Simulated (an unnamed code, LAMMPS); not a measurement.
## Glassy 75SiO2-6MgO-12SrO-6Li2O (mol %) (135 atoms) in motion

How do the atoms of glassy 75SiO2-6MgO-12SrO-6Li2O (mol %) (135 atoms) move, and what local order do they keep?

Calculated with the unnamed code; Kohn-Sham DFT, PBEsol, PAW (set soft_2), plane waves.

## (1) The starting structure

The cell holds 135 atoms: 36 Si, 3 Mg, 6 Sr, 6 Li and 84 O. Cell: a = 12.212 Å, b = 12.212 Å, c = 12.212 Å, α = 90.0°, β = 90.0°, γ = 90.0°. 135 atoms (36 Si, 3 Mg, 6 Sr, 6 Li, 84 O) placed at random at 2.58 g/cm³, melted at 4000 K for 10 ps at fixed volume with the Morse and Coulomb pair potential with partial charges (Pedone, Malavasi, Menziani, Cormack and Segre, J. Phys. Chem. B 110, 11780 (2006)). Quenched from 4000 K to 300 K at 50 K/ps and fixed volume, held 10 ps at zero pressure.

What the set-up can't give: The quench rate of 50 K/ps is orders of magnitude faster than experiment, which tends to freeze in extra defects. The network of bonds at the start is that of the classical potential that made the cell, and needn't be the one that DFT or experiment would give. Only the Γ point is sampled, in a cell whose shortest periodic width is 12 Å.

## (2) Making the structure

A classical potential makes the cell.

This step: classical MD, Morse and Coulomb pair potential with partial charges (Pedone, Malavasi, Menziani, Cormack and Segre, J. Phys. Chem. B 110, 11780 (2006)) (LAMMPS 22 Jul 2025 - Update 4).

File in.lmp:

```
# melt-quench of Si36Mg3Sr6Li6O84
units metal
atom_style charge
boundary p p p
region box block 0 12.4409 0 12.4409 0 12.4409
create_box 5 box
mass 1 28.0850   # Si
mass 2 24.3050   # Mg
mass 3 87.6200   # Sr
mass 4 6.9400   # Li
mass 5 15.9990   # O
create_atoms 1 random 36 21230 NULL overlap 1.5 maxtry 2000
create_atoms 2 random 3 21237 NULL overlap 1.5 maxtry 2000
create_atoms 3 random 6 21244 NULL overlap 1.5 maxtry 2000
create_atoms 4 random 6 21251 NULL overlap 1.5 maxtry 2000
create_atoms 5 random 84 21258 NULL overlap 1.5 maxtry 2000
pair_style hybrid/overlay pedone 5.5 coul/long 8.0
pair_coeff * * coul/long
pair_coeff 1 5 pedone 0.340554 2.006700 2.100000 1   # Si-O
pair_coeff 2 5 pedone 0.038908 2.281000 2.586153 5   # Mg-O
pair_coeff 3 5 pedone 0.019623 1.886000 3.328330 3   # Sr-O
pair_coeff 4 5 pedone 0.001114 3.429506 2.681360 1   # Li-O
pair_coeff 5 5 pedone 0.042395 1.379316 3.618701 22   # O-O
set type 1 charge 2.4
set type 2 charge 1.2
set type 3 charge 1.2
set type 4 charge 0.6
set type 5 charge -1.2
kspace_style pppm 1.0e-4
neigh_modify delay 0 every 1 check yes
thermo_style custom step time temp pe press density
thermo_modify norm yes
timestep 0.002
thermo 100
# [... 15 lines left out ...]
fix md all nvt temp 4000 300 0.2
run 37000 post no
unfix md
thermo 1666
fix md all npt temp 300 300 0.2 iso 0 0 2
run 5000 post no
unfix md
write_dump all custom glass.dump id type xs ys zs modify sort id
```

Command:

```
lmp -in in.lmp -log none -nocite
```

Numbers of over 12 decimals in the logs are rounded to 6 here.

Log:

```text
LAMMPS (22 Jul 2025 - Update 4)
Created orthogonal box = (0 0 0) to (12.4409 12.4409 12.4409)
Created 36 atoms
Created 3 atoms
Created 6 atoms
Created 6 atoms
Created 84 atoms
PPPM initialization ...
  G vector (1/distance) = 0.39063311
  grid = 15 15 15
  estimated relative force accuracy = 3.8589202e-05
   Step          Time           Temp          PotEng         Press         Density
         0   0              0             -1.334727       683027.43      2.5830147
       100   0.2            0             -15.305887     -10328.807      2.5830147
       101   0.202          0             -15.307029     -10886.386      2.5830147
[... 19 lines left out ...]
[... 2 lines left out ...]
5000 steps with 135 atoms
   Step          Time           Temp          PotEng         Press         Density
[... 12 lines left out ...]
37000 steps with 135 atoms
   Step          Time           Temp          PotEng         Press         Density
[... 1 line left out ...]
     43316   86.632         309.89979     -15.416051     -5995.5343      2.7054925
     44982   89.964         281.24298     -15.417895     -4319.9635      2.7217647
     46648   93.296         331.43312     -15.412871     -4362.6186      2.7186974
     48000   96             277.24428     -15.411969     -8790.9815      2.7309702
5000 steps with 135 atoms
```

## (3) Single point at the start

The forces at the start show how far the geometry lies from a minimum of this functional.

File input.yaml:

```yaml
crystal:
  lattice:
    - [12.21205, 0.0, 0.0]
    - [0.0, 12.21205, 0.0]
    - [0.0, 0.0, 12.21205]
  atoms:
    - { symbol: Si, position: [0.35446, 0.52592, 0.73302] }
    - { symbol: Si, position: [0.60801, 0.27835, 0.09948] }
    - { symbol: Si, position: [0.31073, 0.76509, 0.81055] }
    - { symbol: Si, position: [0.01104, 0.75862, 0.25191] }
    - { symbol: Si, position: [0.42774, 0.87651, 0.00341] }
    - { symbol: Si, position: [0.44295, 0.24214, 0.64691] }
    - { symbol: Si, position: [0.84035, 0.16383, 0.08158] }
    - { symbol: Si, position: [0.4351, 0.34962, 0.26351] }
    - { symbol: Si, position: [0.49298, 0.05519, 0.51821] }
    - { symbol: Si, position: [0.01675, 0.57251, 0.58607] }
    - { symbol: Si, position: [0.21616, 0.33965, 0.85454] }
    - { symbol: Si, position: [0.92725, 0.10182, 0.85136] }
    - { symbol: Si, position: [0.68583, 0.52163, 0.15703] }
    - { symbol: Si, position: [0.60889, 0.56805, 0.76136] }
    - { symbol: Si, position: [0.13232, 0.89698, 0.66515] }
    - { symbol: Si, position: [0.60973, 0.23527, 0.83993] }
    - { symbol: Si, position: [0.36703, 0.57805, 0.15507] }
    - { symbol: Si, position: [0.12622, 0.03877, 0.23255] }
    - { symbol: Si, position: [0.30602, 0.57235, 0.4834] }
    - { symbol: Si, position: [0.87694, 0.91568, 0.68454] }
    - { symbol: Si, position: [0.54586, 0.65171, 0.99517] }
    - { symbol: Si, position: [0.00869, 0.29311, 0.704] }
    - { symbol: Si, position: [0.94168, 0.5218, 0.19958] }
    - { symbol: Si, position: [0.11945, 0.99097, 0.97587] }
    - { symbol: Si, position: [0.63458, 0.99346, 0.32781] }
    - { symbol: Si, position: [0.18558, 0.28472, 0.26867] }
    - { symbol: Si, position: [0.61375, 0.96117, 0.85548] }
    - { symbol: Si, position: [0.98866, 0.36612, 0.40849] }
    - { symbol: Si, position: [0.87743, 0.98758, 0.2664] }
    - { symbol: Si, position: [0.78466, 0.69683, 0.6285] }
    - { symbol: Si, position: [0.50992, 0.42157, 0.48271] }
    - { symbol: Si, position: [0.02625, 0.75743, 0.99746] }
    [... 97 atom lines left out ...]
    - { symbol: O, position: [0.6939, 0.91132, 0.93564] }
    - { symbol: O, position: [0.96103, 0.64454, 0.2545] }
    - { symbol: O, position: [0.04206, 0.07989, 0.9119] }
    - { symbol: O, position: [0.62309, 0.43695, 0.53719] }
    - { symbol: O, position: [0.64789, 0.40182, 0.1215] }
    - { symbol: O, position: [0.31185, 0.55555, 0.61574] }
kpoints:
  mp_grid: { grid: [1, 1, 1] }
hamiltonian:
  xc: pbesol
scf:
  occupations: { method: fixed }
output:
  forces: true
  stress: true
```

Command:

```
dft run input.yaml --threads 4 --pin off --max-ram 8192MiB --backend cpu --events-out ev --progress --plain --runs-dir out
```

Log:

```text
Engine: dft, aarch64-unknown-linux-gnu
Pseudopotentials: kind: paw
Pseudopotential: Si, paw, valence charge 4, recommended cutoff 420 eV (normal), Si.paw
Pseudopotential: Mg, paw, valence charge 10, recommended cutoff 420 eV (normal), Mg.paw
Pseudopotential: Sr, paw, valence charge 10, recommended cutoff 420 eV (normal), Sr.paw
Pseudopotential: Li, paw, valence charge 3, recommended cutoff 420 eV (normal), Li.paw
Pseudopotential: O, paw, valence charge 6, recommended cutoff 420 eV (normal), O.paw
[... 3 lines on functional and potentials left out ...]
Crystal: 135 atoms, lattice volume = 1821.234 Å³
Basis set: ecut = 420 eV, 35585 PW (Γ), exchange–correlation on 180×180×180 points (8 copies of the dense FFT grid, shifted against one another)
Bands: 513, of which v1, the nominal top of the filled ones, is band 378 counted from 1 (377 counted from 0)
Symmetry: 1 space group operations
Space group: P1 (ITA 1), of the structure as read, at distance tolerance 1.2e-4 Å
k-points: 1
[... 15 lines on functional and potentials left out ...]
Initial density: superposition of atomic densities (neutral atoms: chi_scale 0, normalization atom), corrected by the library's trained network
Initial wavefunctions: pseudopotential atomic-orbital guess
Functional: x = pbesol(κ = 0.804, μ = 0.123457), c = pbesol(β = 0.046)
SCF iter   1: F=—  HF=-97537.884846 eV  |F-HF|=—  |Δ(HF+E_count)|=         —  Δρ=1.17e-2  dr2=1.97e0  ethr=1.77e-3  ⟨swp⟩=7.0  Hψ=1843  notcnv=0  defer=132
preconditioner: auto → Resta (q_TF=auto, 2.356 Å⁻¹)  ε∞=3.1  [insulator: Δε(μ)=2.613 eV  Ē_g=15.835 eV  n_scr=388 (ndim 8)  ℏωp=23.2 eV  f_vac=0.129  ε∞_Penn≈3.1]
SCF iter   2: F=—  HF=-97537.342895 eV  |F-HF|=—  |Δ(HF+E_count)|=   5.42e-1  Δρ=2.10e-3  dr2=5.64e-2  ethr=2.61e-4  ⟨swp⟩=2.0  Hψ=818  notcnv=0  defer=133
SCF iter   3: F=—  HF=-97537.338618 eV  |F-HF|=—  |Δ(HF+E_count)|=   4.28e-3  Δρ=8.64e-4  dr2=1.80e-2  ethr=7.45e-6  ⟨swp⟩=3.0  Hψ=745  notcnv=0  defer=116
automatic band count: iteration 3 solves 496 bands in place of 513: the levels show a gap, and the empty bands left out lie too high to hold charge; the band table lists the bands solved (type scf.n_extra_bands for more)
SCF iter   4: F=—  HF=-97537.340311 eV  |F-HF|=—  |Δ(HF+E_count)|=   1.69e-3  Δρ=6.55e-4  dr2=7.10e-3  ethr=2.38e-6  ⟨swp⟩=3.0  Hψ=668  notcnv=0  defer=116
SCF iter   5: F=—  HF=-97537.339322 eV  |F-HF|=—  |Δ(HF+E_count)|=   9.90e-4  Δρ=1.09e-4  dr2=3.26e-4  ethr=9.39e-7  ⟨swp⟩=2.0  Hψ=678  notcnv=0  defer=116
SCF iter   6: F=—  HF=-97537.339520 eV  |F-HF|=—  |Δ(HF+E_count)|=   1.99e-4  Δρ=5.62e-5  dr2=5.03e-5  ethr=4.32e-8  ⟨swp⟩=2.0  Hψ=746  notcnv=0  defer=116
SCF iter   7: F=—  HF=-97537.343957 eV  |F-HF|=—  |Δ(HF+E_count)|=   4.44e-3  Δρ=2.04e-5  dr2=7.02e-6  ethr=6.65e-9  ⟨swp⟩=2.0  Hψ=870  notcnv=0  defer=116
SCF iter   8: F=—  HF=-97537.343962 eV  |F-HF|=—  |Δ(HF+E_count)|=   4.88e-6  Δρ=5.67e-6  dr2=7.34e-7  ethr=9.28e-10  ⟨swp⟩=2.0  Hψ=693  notcnv=0  defer=116
SCF iter   9: F=—  HF=-97537.343963 eV  |F-HF|=—  |Δ(HF+E_count)|=   1.24e-6  Δρ=4.44e-6  dr2=3.02e-7  ethr=1.32e-11  ⟨swp⟩=5.0  Hψ=1667  notcnv=0
SCF iter  10: F=-97537.343963 eV  HF=-97537.343963 eV  |F-HF|=3.36e-8  |Δ(HF+E_count)|=   6.33e-8  Δρ=9.53e-7  dr2=2.17e-8  ethr=1.32e-11  ⟨swp⟩=3.0  Hψ=1639  notcnv=0
SCF 1 converged in 10 iterations: F = -97537.343963 eV  dr2 = 2.17e-8
  greatest PAW one-centre occupation: 1.000 electrons in one spin orbital (limit 2), on the Mg atom at site 36 (counted from 0), in its partial waves of l = 0
SCF converged after 10 iterations
Free energy (F): -97537.343963 eV
Harris-Foulkes:  -97537.343963 eV  (|F-HF|=3.36e-8)
Internal energy: -97537.343963 eV  (E = F + TS)
E sigma→0 (E₀):  -97537.343963 eV
Fermi energy:    4.362709 eV
--- Per-component energies (eV) ---
  E_band       = -4785.045919
  E_kinetic    = 18391.548749
  E_local      = -53029.827954  (includes V_loc(G=0)·N_el)
  E_nonlocal   = 6258.977283
  E_hartree    = 18981.396170
  E_xc         = -9330.174024
  E_vxc        = -10783.169987  (∫ρ·V_xc dr)
  E_paw        = -47670.658386  (= ΣΔE_a)
  E_vpaw       = -3585.583394  (= ΣTr[D̂ρ^β])
  E_aug_tail   = 0.214608  (compensation charges beyond the density's cutoff)
  E_ewald      = -31143.903448
  E_core_change = 5.083039  (= ΣΔE_core)
  E_smearing   = -0.000000  (= −TS)
  E_closure    = 0.000000  (closes the sum)
  Σ components = -97537.343963   (vs F -97537.343963, Δ=0.00e0)
--- Forces (eV/Å), atoms counted from 1 ---
  atom   1  Si     0.64234980     1.60071456     0.10349846
  atom   2  Si     3.25059877     1.05822180    -1.46394207
  atom   3  Si    -0.20877938     0.89610792    -2.69090530
  atom   4  Si     0.12767215     5.18091599    -0.76979368
  atom   5  Si     0.22201665    -1.60136340    -2.88164088
  atom   6  Si     0.87512606     0.97909523     0.23184783
  atom   7  Si    -0.89231820    -2.63179922     0.98516869
  atom   8  Si    -0.18154528    -0.18811369     1.38754648
  atom   9  Si    -3.43462146    -0.15741072    -0.39611470
  atom  10  Si     0.75417207     1.15895121     0.84507824
  atom  11  Si    -1.15951363     1.58700557    -0.61972993
  atom  12  Si     0.47347178    -1.11844733     0.16816069
  atom  13  Si     0.13289883    -1.45182350     2.34531302
  atom  14  Si     0.81482792    -0.84783621     0.69404956
[...]
atom 134  O     -0.17293928     0.29178691    -0.42703949
  atom 135  O     -0.32584681     0.21971181    -0.15020188
  max |Σ_I F_I| component: 5.70e-5 eV/Å
--- Stress (GPa, compression-positive) ---
        0.226449       0.863223       0.939738
        0.863222       2.901891      -0.336119
        0.939739      -0.336119       1.395010
  P = ⅓ Tr σ = 1.5078 GPa (15.078 kbar)
```

Elapsed: 31 s, on 4 threads of Arm Neoverse V1, shared host; peak memory 2.6 GiB; 2 min of CPU time.

Read from the output:

| Property | Result |
| --- | --- |
| free energy | -97537.3440 eV |
| free energy per atom | -722.4988 eV/atom |
| SCF cycles | 10 |
| pressure | 1.508 GPa |
| r.m.s. force component | 1.41 eV/Å |
| longest force | 5.602 eV/Å |
| Fermi energy | 4.363 eV |

The r.m.s. force component of 1.4 eV/Å and the pressure of 1.5 GPa set the starting point.

Neighbours are counted within 2.12 Å (O-Si), 2.58 Å (O-Li), 3.12 Å (O-Sr), 2.42 Å (O-Mg).

Length of the force by element and coordination:

```
element  coordination  atoms  mean length of the force (eV/Å)  spread  least   most
     Li           all      6                            0.703   0.267  0.446   1.22
     Li             3      3                            0.614   0.180  0.446  0.864
     Li             4      3                            0.792   0.306  0.500   1.22
     Mg           all      3                             1.44   0.267   1.15   1.80
      O           all     84                             1.98    1.20  0.412   5.28
      O             2     46                             1.63    1.04  0.412   4.94
      O             3     35                             2.46    1.27  0.717   5.28
      O             4      3                             1.61   0.299   1.32   2.02
     Si           all     36                             2.82    1.25  0.957   5.60
     Sr           all      6                            0.880   0.203  0.648   1.23
     Sr             3      1                            0.760       0  0.760  0.760
     Sr             5      2                            0.743  0.0949  0.648  0.838
     Sr             6      2                             1.15  0.0882   1.06   1.23
     Sr             7      1                            0.743       0  0.743  0.743
```

[end of part 1 of 3]

[Logs are printed without paths, hosts, clocks, repeated set-up lines and the standing remarks that a program may print on its own settings, such as how far it seeks lower states.]

[Hosts, paths, dates, database ids (printed as entryN), source tags and the programs' standing remarks are cut or masked in the printed files.]
